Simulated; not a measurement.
**BeCr2O4: parallel and opposed starts**

Wanted: the moments of BeCr2O4 and the energy of each order that was tried.

Calculated with an electronic-structure code; PBEsol with U = 3.5 eV on Cr d; plane-wave spin-polarised DFT, collinear, default PAW files, self-consistent single point.

Report form: the programs' logs are mostly left out.

## (1) Set-up

Symmetry: Pnma, No. 62, orthorhombic system. The conventional cell has a = 9.811 Å, b = 5.708 Å, c = 4.542 Å, α = 90.00°, β = 90.00°, γ = 90.00°. Nearest to Be lie 4 O at 1.58 to 1.67 Å. Cr has 6 O at 1.97 to 2.05 Å nearest. Nearest to Cr lie 6 O at 1.97 to 2.00 Å. Nearest to O lie 1 Be at 1.58 Å and 3 Cr at 1.97 to 2.01 Å. Nearest to O lie 1 Be at 1.67 Å and 3 Cr at 1.97 Å. O has 1 Be at 1.66 Å and 3 Cr at 2.00 to 2.05 Å nearest. Farther neighbours and most contacts between anions are not listed.

## (2) Run 1 (ferro ++++++++)

A self-consistent run from these starting moments shows which magnetic state they lead to.

All moments start parallel, the simplest order.

Input file input.yaml:

```yaml
crystal:
  lattice:
    - [9.81139617, 0.0, 0.0]
    - [0.0, 5.7084067092, 0.0]
    - [0.0, 0.0, 4.542211792]
  atoms:
    - { symbol: Be, position: [0.09298666, 0.25, 0.43069202] }
    - { symbol: Be, position: [0.59298666, 0.25, 0.06930798] }
    - { symbol: Be, position: [0.90701334, 0.75, 0.56930798] }
    - { symbol: Be, position: [0.40701334, 0.75, 0.93069202] }
    - { symbol: Cr, position: [0.26972036, 0.25, 0.99740034], spin: 3.0 }
    - { symbol: Cr, position: [0.76972036, 0.25, 0.50259966], spin: 3.0 }
    - { symbol: Cr, position: [0.73027964, 0.75, 0.00259966], spin: 3.0 }
    - { symbol: Cr, position: [0.23027964, 0.75, 0.49740034], spin: 3.0 }
[... 16 atom lines left out ...]
    - { symbol: O, position: [0.83661696, 0.52308405, 0.73966774] }
    - { symbol: O, position: [0.33661696, 0.97691596, 0.76033226] }
    - { symbol: O, position: [0.16338304, 0.02308405, 0.26033226] }
    - { symbol: O, position: [0.66338304, 0.47691595, 0.23966774] }
magnetization:
  spin_polarized: true
kpoints:
  mp_grid: { grid: [4, 4, 6] }
hamiltonian:
  xc: pbesol
  hubbard:
    sites: [{ species: Cr, l: d, u_eff: 3.5 }]
    projectors: ortho-atomic
scf:
  occupations: { method: fermi_dirac, width: 0.02 }
checkpoint:
  write: ground.run
  compress: false
  write_wavefunctions: false
  write_every: 100000
```

Command:

```
> dft run input.yaml --threads 32 --pin off --max-ram 92160MiB --backend cuda --events-out ev --progress --plain --runs-dir out --max-vram 78GiB
```

It took 7.7 s on 1 × NVIDIA GB200 with 32 threads of Arm Neoverse V2, shared host; peak memory 1.6 GiB.

Site moment by element, in μB:

| element | atoms | mean | spread (r.m.s.) | least | largest |
| --- | --- | --- | --- | --- | --- |
| Be | 4 | 0.01 | 0.00 | 0.01 | 0.01 |
| Cr | 8 | 2.48 | 0.02 | 2.46 | 2.50 |
| O | 16 | -0.04 | 0.01 | -0.05 | -0.03 |

The atoms farthest from the mean of their element:

| atom | x, y, z (Å) | site moment (μB) |
| --- | --- | --- |
| Cr12 | 4.91, 0.00, 2.27 | 2.46 |
| Cr11 | 0.00, 2.85, 0.00 | 2.46 |
| Cr10 | 4.91, 2.85, 2.27 | 2.46 |
| Cr9 | 0.00, 0.00, 0.00 | 2.46 |
| Cr8 | 2.26, 4.28, 2.26 | 2.50 |
| Cr7 | 7.17, 4.28, 0.01 | 2.50 |
| Cr6 | 7.55, 1.43, 2.28 | 2.50 |
| Cr5 | 2.65, 1.43, 4.53 | 2.50 |

The run ends ferromagnetic, with moments up to 2.50 μB.

## (3) Start 2: antiferro +−+−−−++

Opposed moments come next; the k mesh has the same density, so that energies compare.

The shells start from the occupation matrices of the lowest run so far, in the hope that the orders share one orbital state.

Input file input.yaml:

```yaml
crystal:
  lattice:
    - [9.81139617, 0.0, 0.0]
    - [0.0, 5.7084067092, 0.0]
    - [0.0, 0.0, 4.542211792]
  atoms:
    - { symbol: Be, position: [0.09298666, 0.25, 0.43069202] }
    - { symbol: Be, position: [0.59298666, 0.25, 0.06930798] }
    - { symbol: Be, position: [0.90701334, 0.75, 0.56930798] }
    - { symbol: Be, position: [0.40701334, 0.75, 0.93069202] }
    - { symbol: Cr, position: [0.26972036, 0.25, 0.99740034], spin: 3.0 }
    - { symbol: Cr, position: [0.76972036, 0.25, 0.50259966], spin: -3.0 }
    - { symbol: Cr, position: [0.73027964, 0.75, 0.00259966], spin: 3.0 }
    - { symbol: Cr, position: [0.23027964, 0.75, 0.49740034], spin: -3.0 }
[... 16 atom lines left out ...]
    - { symbol: O, position: [0.83661696, 0.52308405, 0.73966774] }
    - { symbol: O, position: [0.33661696, 0.97691596, 0.76033226] }
    - { symbol: O, position: [0.16338304, 0.02308405, 0.26033226] }
    - { symbol: O, position: [0.66338304, 0.47691595, 0.23966774] }
magnetization:
  spin_polarized: true
kpoints:
  mp_grid: { grid: [4, 4, 6] }
hamiltonian:
  xc: pbesol
  hubbard:
    occupation_matrices:
      a4_more:
        matrix:
          - [0.9873, -0.0139, 0.0, 0.011, 0.0]
          - [-0.0139, 0.5974, 0.0, 0.314, 0.0]
          - [0.0, 0.0, 0.5488, 0.0, -0.2937]
          - [0.011, 0.314, 0.0, 0.7295, 0.0]
          - [0.0, 0.0, -0.2937, 0.0, 0.7854]
      a4_less:
        matrix:
          - [0.0663, 0.0052, 0.0, -0.0033, 0.0]
          - [0.0052, 0.1629, 0.0, -0.0724, 0.0]
          - [0.0, 0.0, 0.1638, 0.0, 0.0671]
          - [-0.0033, -0.0724, 0.0, 0.132, 0.0]
          - [0.0, 0.0, 0.0671, 0.0, 0.1209]
      a5_more:
        matrix:
          - [0.9873, 0.0139, 0.0, 0.011, 0.0]
          - [0.0139, 0.5974, 0.0, -0.314, 0.0]
          - [0.0, 0.0, 0.5488, 0.0, 0.2937]
          - [0.011, -0.314, 0.0, 0.7295, 0.0]
          - [0.0, 0.0, 0.2937, 0.0, 0.7854]
      a5_less:
        matrix:
          - [0.0663, -0.0052, 0.0, -0.0033, 0.0]
          - [-0.0052, 0.1629, 0.0, 0.0724, 0.0]
          - [0.0, 0.0, 0.1638, 0.0, -0.0671]
          - [-0.0033, 0.0724, 0.0, 0.132, 0.0]
          - [0.0, 0.0, -0.0671, 0.0, 0.1209]
      a6_more:
        matrix:
          - [0.9873, -0.0139, 0.0, 0.011, 0.0]
          - [-0.0139, 0.5974, 0.0, 0.314, 0.0]
          - [0.0, 0.0, 0.5488, 0.0, -0.2937]
          - [0.011, 0.314, 0.0, 0.7295, 0.0]
          - [0.0, 0.0, -0.2937, 0.0, 0.7854]
      a6_less:
        matrix:
          - [0.0663, 0.0052, 0.0, -0.0033, 0.0]
          - [0.0052, 0.1629, 0.0, -0.0724, 0.0]
          - [0.0, 0.0, 0.1638, 0.0, 0.0671]
          - [-0.0033, -0.0724, 0.0, 0.132, 0.0]
          - [0.0, 0.0, 0.0671, 0.0, 0.1209]
      a7_more:
        matrix:
          - [0.9873, 0.0139, 0.0, 0.011, 0.0]
          - [0.0139, 0.5974, 0.0, -0.314, 0.0]
          - [0.0, 0.0, 0.5488, 0.0, 0.2937]
          - [0.011, -0.314, 0.0, 0.7295, 0.0]
          - [0.0, 0.0, 0.2937, 0.0, 0.7854]
      a7_less:
        matrix:
          - [0.0663, -0.0052, 0.0, -0.0033, 0.0]
          - [-0.0052, 0.1629, 0.0, 0.0724, 0.0]
          - [0.0, 0.0, 0.1638, 0.0, -0.0671]
          - [-0.0033, 0.0724, 0.0, 0.132, 0.0]
          - [0.0, 0.0, -0.0671, 0.0, 0.1209]
      a8_more:
        matrix:
          - [0.9861, 0.0006, 0.0402, 0.0027, 0.0289]
          - [0.0006, 0.5575, -0.0101, 0.2915, -0.0277]
          - [0.0402, -0.0101, 0.5524, -0.0221, -0.2971]
          - [0.0027, 0.2915, -0.0221, 0.7885, -0.0002]
          - [0.0289, -0.0277, -0.2971, -0.0002, 0.7822]
      a8_less:
        matrix:
          - [0.0806, -0.002, -0.0126, 0.0034, -0.0092]
          - [-0.002, 0.1794, 0.0065, -0.0733, 0.0038]
          - [-0.0126, 0.0065, 0.1864, 0.0088, 0.072]
          - [0.0034, -0.0733, 0.0088, 0.1328, 0.0036]
          - [-0.0092, 0.0038, 0.072, 0.0036, 0.1267]
      a9_more:
        matrix:
          - [0.9861, -0.0006, 0.0402, 0.0027, -0.0289]
          - [-0.0006, 0.5575, 0.0101, -0.2915, -0.0277]
          - [0.0402, 0.0101, 0.5524, -0.0221, 0.2971]
          - [0.0027, -0.2915, -0.0221, 0.7885, 0.0002]
          - [-0.0289, -0.0277, 0.2971, 0.0002, 0.7822]
      a9_less:
        matrix:
          - [0.0806, 0.002, -0.0126, 0.0034, 0.0092]
          - [0.002, 0.1794, -0.0065, 0.0733, 0.0038]
          - [-0.0126, -0.0065, 0.1864, 0.0088, -0.072]
          - [0.0034, 0.0733, 0.0088, 0.1328, -0.0036]
          - [0.0092, 0.0038, -0.072, -0.0036, 0.1267]
      a10_more:
        matrix:
          - [0.9861, 0.0006, -0.0402, 0.0027, -0.0289]
          - [0.0006, 0.5575, 0.0101, 0.2915, 0.0277]
          - [-0.0402, 0.0101, 0.5524, 0.0221, -0.2971]
          - [0.0027, 0.2915, 0.0221, 0.7885, 0.0002]
          - [-0.0289, 0.0277, -0.2971, 0.0002, 0.7822]
      a10_less:
        matrix:
          - [0.0806, -0.002, 0.0126, 0.0034, 0.0092]
          - [-0.002, 0.1794, -0.0065, -0.0733, -0.0038]
          - [0.0126, -0.0065, 0.1864, -0.0088, 0.072]
          - [0.0034, -0.0733, -0.0088, 0.1328, -0.0036]
          - [0.0092, -0.0038, 0.072, -0.0036, 0.1267]
      a11_more:
        matrix:
          - [0.9861, -0.0006, -0.0402, 0.0027, 0.0289]
          - [-0.0006, 0.5575, -0.0101, -0.2915, 0.0277]
          - [-0.0402, -0.0101, 0.5524, 0.0221, 0.2971]
          - [0.0027, -0.2915, 0.0221, 0.7885, -0.0002]
          - [0.0289, 0.0277, 0.2971, -0.0002, 0.7822]
      a11_less:
        matrix:
          - [0.0806, 0.002, 0.0126, 0.0034, -0.0092]
          - [0.002, 0.1794, 0.0065, 0.0733, -0.0038]
          - [0.0126, 0.0065, 0.1864, -0.0088, -0.072]
          - [0.0034, 0.0733, -0.0088, 0.1328, 0.0036]
          - [-0.0092, -0.0038, -0.072, 0.0036, 0.1267]
    sites:
      - { site: 4, l: d, u_eff: 3.5, starting_ns: [{ spin: up, occupation_matrix: a4_more }, { spin: down, occupation_matrix: a4_less }] }
      - { site: 5, l: d, u_eff: 3.5, starting_ns: [{ spin: up, occupation_matrix: a5_less }, { spin: down, occupation_matrix: a5_more }] }
      - { site: 6, l: d, u_eff: 3.5, starting_ns: [{ spin: up, occupation_matrix: a6_more }, { spin: down, occupation_matrix: a6_less }] }
      - { site: 7, l: d, u_eff: 3.5, starting_ns: [{ spin: up, occupation_matrix: a7_less }, { spin: down, occupation_matrix: a7_more }] }
      - { site: 8, l: d, u_eff: 3.5, starting_ns: [{ spin: up, occupation_matrix: a8_less }, { spin: down, occupation_matrix: a8_more }] }
      - { site: 9, l: d, u_eff: 3.5, starting_ns: [{ spin: up, occupation_matrix: a9_less }, { spin: down, occupation_matrix: a9_more }] }
      - { site: 10, l: d, u_eff: 3.5, starting_ns: [{ spin: up, occupation_matrix: a10_more }, { spin: down, occupation_matrix: a10_less }] }
      - { site: 11, l: d, u_eff: 3.5, starting_ns: [{ spin: up, occupation_matrix: a11_more }, { spin: down, occupation_matrix: a11_less }] }
    projectors: ortho-atomic
scf:
  occupations: { method: fermi_dirac, width: 0.02 }
  lower_state_search: "off"
checkpoint:
  write: ground.run
  compress: false
  write_wavefunctions: false
  write_every: 100000
```

Run time: 6.1 s. Hardware: 1 × NVIDIA GB200 with 32 threads; peak memory 1.5 GiB; 87 s of CPU time.

Site moment by element, in μB:

| element | atoms | mean | spread (r.m.s.) | least | largest |
| --- | --- | --- | --- | --- | --- |
| Be | 4 | 0.00 | 0.00 | 0.00 | 0.00 |
| Cr | 8 | 0.00 | 2.43 | -2.45 | 2.45 |
| O | 16 | 0.00 | 0.01 | -0.01 | 0.01 |

The atoms farthest from the mean of their element:

| atom | x, y, z (Å) | site moment (μB) |
| --- | --- | --- |
| Cr8 | 2.26, 4.28, 2.26 | -2.45 |
| Cr7 | 7.17, 4.28, 0.01 | 2.45 |
| Cr6 | 7.55, 1.43, 2.28 | -2.45 |
| Cr5 | 2.65, 1.43, 4.53 | 2.45 |
| Cr12 | 4.91, 0.00, 2.27 | 2.43 |
| Cr9 | 0.00, 0.00, 0.00 | -2.43 |
| Cr11 | 0.00, 2.85, 0.00 | 2.40 |
| Cr10 | 4.91, 2.85, 2.27 | -2.40 |

The run ends antiferromagnetic, with moments up to 2.45 μB, 3.36 meV an atom above the first run in free energy.

## (4) Order 3, typed as antiferro +−−++−+−

The density is converged from the given moments; the state reached depends on that start.

To compare like with like, the orbital state of the lowest run so far is carried over.

input.yaml: that of step 3 with these lines changed.

```diff
@@ -12,8 +12,8 @@
     - { symbol: Cr, position: [0.76972036, 0.25, 0.50259966], spin: -3.0 }
-    - { symbol: Cr, position: [0.73027964, 0.75, 0.00259966], spin: 3.0 }
-    - { symbol: Cr, position: [0.23027964, 0.75, 0.49740034], spin: -3.0 }
-    - { symbol: Cr, position: [0.0, 0.0, 0.0], spin: -3.0 }
+    - { symbol: Cr, position: [0.73027964, 0.75, 0.00259966], spin: -3.0 }
+    - { symbol: Cr, position: [0.23027964, 0.75, 0.49740034], spin: 3.0 }
+    - { symbol: Cr, position: [0.0, 0.0, 0.0], spin: 3.0 }
     - { symbol: Cr, position: [0.5, 0.5, 0.5], spin: -3.0 }
     - { symbol: Cr, position: [0.0, 0.5, 0.0], spin: 3.0 }
-    - { symbol: Cr, position: [0.5, 0.0, 0.5], spin: 3.0 }
+    - { symbol: Cr, position: [0.5, 0.0, 0.5], spin: -3.0 }
     - { symbol: O, position: [0.0923151, 0.25, 0.7774743] }
@@ -157,8 +157,8 @@
       - { site: 5, l: d, u_eff: 3.5, starting_ns: [{ spin: up, occupation_matrix: a5_less }, { spin: down, occupation_matrix: a5_more }] }
-      - { site: 6, l: d, u_eff: 3.5, starting_ns: [{ spin: up, occupation_matrix: a6_more }, { spin: down, occupation_matrix: a6_less }] }
-      - { site: 7, l: d, u_eff: 3.5, starting_ns: [{ spin: up, occupation_matrix: a7_less }, { spin: down, occupation_matrix: a7_more }] }
-      - { site: 8, l: d, u_eff: 3.5, starting_ns: [{ spin: up, occupation_matrix: a8_less }, { spin: down, occupation_matrix: a8_more }] }
+      - { site: 6, l: d, u_eff: 3.5, starting_ns: [{ spin: up, occupation_matrix: a6_less }, { spin: down, occupation_matrix: a6_more }] }
+      - { site: 7, l: d, u_eff: 3.5, starting_ns: [{ spin: up, occupation_matrix: a7_more }, { spin: down, occupation_matrix: a7_less }] }
+      - { site: 8, l: d, u_eff: 3.5, starting_ns: [{ spin: up, occupation_matrix: a8_more }, { spin: down, occupation_matrix: a8_less }] }
       - { site: 9, l: d, u_eff: 3.5, starting_ns: [{ spin: up, occupation_matrix: a9_less }, { spin: down, occupation_matrix: a9_more }] }
       - { site: 10, l: d, u_eff: 3.5, starting_ns: [{ spin: up, occupation_matrix: a10_more }, { spin: down, occupation_matrix: a10_less }] }
-      - { site: 11, l: d, u_eff: 3.5, starting_ns: [{ spin: up, occupation_matrix: a11_more }, { spin: down, occupation_matrix: a11_less }] }
+      - { site: 11, l: d, u_eff: 3.5, starting_ns: [{ spin: up, occupation_matrix: a11_less }, { spin: down, occupation_matrix: a11_more }] }
     projectors: ortho-atomic
```

Elapsed: 5.9 s, on 1 × NVIDIA GB200 with 32 threads; peak memory 1.6 GiB; 54 s of CPU time.

Site moment by element, in μB:

| element | atoms | mean | spread (r.m.s.) | least | largest |
| --- | --- | --- | --- | --- | --- |
| Be | 4 | 0.00 | 0.00 | 0.00 | 0.00 |
| Cr | 8 | 0.00 | 2.45 | -2.48 | 2.48 |
| O | 16 | 0.00 | 0.03 | -0.05 | 0.05 |

The atoms farthest from the mean of their element:

| atom | x, y, z (Å) | site moment (μB) |
| --- | --- | --- |
| Cr7 | 7.17, 4.28, 0.01 | -2.48 |
| Cr8 | 2.26, 4.28, 2.26 | 2.48 |
| Cr5 | 2.65, 1.43, 4.53 | 2.46 |
| Cr6 | 7.55, 1.43, 2.28 | -2.46 |
| Cr12 | 4.91, 0.00, 2.27 | -2.44 |
| Cr11 | 0.00, 2.85, 0.00 | 2.44 |
| Cr10 | 4.91, 2.85, 2.27 | -2.44 |
| Cr9 | 0.00, 0.00, 0.00 | 2.44 |

The run ends antiferromagnetic, with moments up to 2.48 μB, 4.23 meV an atom above the first run in free energy.

## (5) Order 4, typed as antiferro +−+−+−+−

The shells start from the occupation matrices of the lowest run so far, in the hope that the orders share one orbital state.

input.yaml: that of step 4 with these lines changed.

```diff
@@ -12,4 +12,4 @@
     - { symbol: Cr, position: [0.76972036, 0.25, 0.50259966], spin: -3.0 }
-    - { symbol: Cr, position: [0.73027964, 0.75, 0.00259966], spin: -3.0 }
-    - { symbol: Cr, position: [0.23027964, 0.75, 0.49740034], spin: 3.0 }
+    - { symbol: Cr, position: [0.73027964, 0.75, 0.00259966], spin: 3.0 }
+    - { symbol: Cr, position: [0.23027964, 0.75, 0.49740034], spin: -3.0 }
     - { symbol: Cr, position: [0.0, 0.0, 0.0], spin: 3.0 }
@@ -157,4 +157,4 @@
       - { site: 5, l: d, u_eff: 3.5, starting_ns: [{ spin: up, occupation_matrix: a5_less }, { spin: down, occupation_matrix: a5_more }] }
-      - { site: 6, l: d, u_eff: 3.5, starting_ns: [{ spin: up, occupation_matrix: a6_less }, { spin: down, occupation_matrix: a6_more }] }
-      - { site: 7, l: d, u_eff: 3.5, starting_ns: [{ spin: up, occupation_matrix: a7_more }, { spin: down, occupation_matrix: a7_less }] }
+      - { site: 6, l: d, u_eff: 3.5, starting_ns: [{ spin: up, occupation_matrix: a6_more }, { spin: down, occupation_matrix: a6_less }] }
+      - { site: 7, l: d, u_eff: 3.5, starting_ns: [{ spin: up, occupation_matrix: a7_less }, { spin: down, occupation_matrix: a7_more }] }
       - { site: 8, l: d, u_eff: 3.5, starting_ns: [{ spin: up, occupation_matrix: a8_more }, { spin: down, occupation_matrix: a8_less }] }
```

It took 5.3 s on 1 × NVIDIA GB200 with 32 threads; peak memory 1.6 GiB.

The run ends antiferromagnetic, with moments up to 2.44 μB, 10.4 meV an atom above the first run in free energy.

(Continued in part 2 of 2.)

[Logs and program files are shortened in this print: banners, set-up blocks, solver, clock and traceback lines can be left out without a mark of their own.]

[Logs are printed without paths, hosts, clocks, repeated set-up lines and the standing remarks that a program may print on its own settings, such as how far it seeks lower states.]

[Hosts, paths, dates, database ids (printed as entryN), source tags and the programs' standing remarks are cut or masked in the printed files.]

[Where a cell is said to come from a database of computed structures, the database is the Materials Project.]
